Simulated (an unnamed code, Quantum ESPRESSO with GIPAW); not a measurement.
# From a field gradient to a quadrupolar line: 87Rb in Rb2MgF4

A plane-wave PAW calculation (PBEsol, the unnamed code) gives this electric field gradient, in 10²¹ V/m² and Cartesian axes, at one Rb site of Rb2MgF4 (atom 1; RbF9; site symmetry 4mm):

```
     -0.1134        0.0000        0.0000
      0.0000       -0.1134        0.0000
      0.0000        0.0000        0.2267
```

87Rb has spin 3/2, Q = 0.1335 barn and |γ|/2π = 13.9814 MHz/T. The cell is the I4/mmm form of a database entry, atoms relaxed, static and at 0 K. The PAW files were made for PBE.

**Task.** Find C_Q, η_Q and ν_Q, and the shift and width of the central transition under fast MAS at 11.7 T and 14.1 T.

1. The tensor is symmetric and traceless. Its eigenvalues, ordered by size, are V_xx = -0.1134, V_yy = -0.1134 and V_zz = 0.2267.

2. η_Q = (V_xx − V_yy)/V_zz = 0.000.

3. C_Q = eQV_zz/h. One unit of 10²¹ V/m² with one barn gives 24.18 MHz, so C_Q = 24.18 × 0.1335 × 0.2267 = 0.732 MHz. A spectrum shows its size, not its sign.

4. ν_Q = 3C_Q/[2I(2I−1)] = 0.366 MHz in size, and P_Q = |C_Q|√(1 + η²/3) = 0.732 MHz.

5. The resonances lie at ν0 = 163.58 and 197.14 MHz, so ν_Q/ν0 is 0.002 at most and second order holds. The centre of gravity moves by δ_Q = −(3/40)(P_Q/ν0)² F × 10⁶ ppm, with F = [I(I+1) − 3/4]/[I²(2I−1)²] = 0.3333: -0.500 ppm at 11.7 T and -0.344 ppm at 14.1 T.

6. Summing the second-order term over orientations gives a full width of 1.07 ppm (0.18 kHz) and 0.738 ppm (0.15 kHz). In ppm both fall as 1/B²: (11.7/14.1)² = 0.689. The spinning rate must pass the static width for this shape to show cleanly.

The run (unnamed code, SCF and fields at the nuclei, PBEsol, Rb2MgF4, 7 atoms, k-mesh 6×6×6, cutoff 420 eV) took 3.8 s on 4 threads of Arm Neoverse V1, shared host.

[Banner, clock, file and message-heading lines were taken out of the pw.x and gipaw.x logs.]

[Logs are printed without paths, hosts, clocks, repeated set-up lines and the standing remarks that a program may print on its own settings, such as how far it seeks lower states.]

[Hosts, paths, dates, database ids (printed as entryN), source tags and the programs' standing remarks are cut or masked in the printed files.]

[This study's Quantum ESPRESSO runs used a patched development version (8.0dev).]
